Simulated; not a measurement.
Planning a run of the program on Sr2Ta2O7 (Cmcm). The input:

```yaml
crystal:
  lattice:
    - [1.98040119, -13.6865885, 0.0]
    - [1.98040119, 13.6865885, 0.0]
    - [0.0, 0.0, 5.7114251]
  atoms:
    - { symbol: Sr, position: [0.28630084, 0.71369916, 0.75] }
    - { symbol: Sr, position: [0.71369916, 0.28630084, 0.25] }
    - { symbol: Sr, position: [0.44684556, 0.55315444, 0.25] }
    - { symbol: Sr, position: [0.55315444, 0.44684556, 0.75] }
    - { symbol: Ta, position: [0.84052799, 0.15947201, 0.25] }
    - { symbol: Ta, position: [0.15947201, 0.84052799, 0.75] }
    - { symbol: Ta, position: [0.94508996, 0.05491004, 0.75] }
    - { symbol: Ta, position: [0.05491004, 0.94508996, 0.25] }
    - { symbol: O, position: [0.0, 0.0, 0.0] }
    - { symbol: O, position: [0.0, 0.0, 0.5] }
    - { symbol: O, position: [0.54672489, 0.45327511, 0.25] }
    - { symbol: O, position: [0.45327511, 0.54672489, 0.75] }
    - { symbol: O, position: [0.90089705, 0.09910295, 0.0081092] }
    - { symbol: O, position: [0.09910295, 0.90089705, 0.9918908] }
    - { symbol: O, position: [0.09910295, 0.90089705, 0.5081092] }
    - { symbol: O, position: [0.90089705, 0.09910295, 0.4918908] }
    - { symbol: O, position: [0.79384552, 0.20615448, 0.48829209] }
    - { symbol: O, position: [0.20615448, 0.79384552, 0.51170791] }
    - { symbol: O, position: [0.20615448, 0.79384552, 0.98829209] }
    - { symbol: O, position: [0.79384552, 0.20615448, 0.01170791] }
    - { symbol: O, position: [0.35098329, 0.64901671, 0.25] }
    - { symbol: O, position: [0.64901671, 0.35098329, 0.75] }
kpoints:
  mp_grid: { grid: [4, 4, 2] }
hamiltonian:
  xc: lda
scf:
  occupations: { method: fixed }
gw:
  n_empty_bands: 429
  ecut_chi: 72
  qp_bands: [v4, c4]
  qp_kpoints: band_edges
  screening: { model: godby_needs }
```

```sh
dft run input.yaml --threads 24 --pin off --max-ram 82944MiB --backend cuda --events-out ev --progress --plain --runs-dir out --devices 1 --max-vram 78GiB
```

Estimate wall time and host memory on 1 × NVIDIA GB200 (shared by 2 runs) with 24 threads of Arm Neoverse V2, shared host.

It took 36 s; on shared hardware allow 18 s to 71 s. Peak host memory was 3.6 GiB. The sizes that set the cost: 6073 plane waves a state, 14 irreducible k points, 517 bands summed, 427 plane waves in the screening and 9 SCF cycles.

The screening grows as filled bands × empty bands × pairs of k points, times the square of the screening basis for the matrix.

[Paths, hosts, dates, memory and timing lines, banners, echoed tables and standing remarks are left out of the program output.]

[Logs are printed without paths, hosts, clocks, repeated set-up lines and the standing remarks that a program may print on its own settings, such as how far it seeks lower states.]

[Runs of the session that timed out or met a known fault of the program may be left out.]

[Cells called generated may have been cut or substituted from an entry of the Crystallography Open Database or the Materials Project.]

[Hosts, paths, dates, database ids (printed as entryN), source tags and the programs' standing remarks are cut or masked in the printed files.]
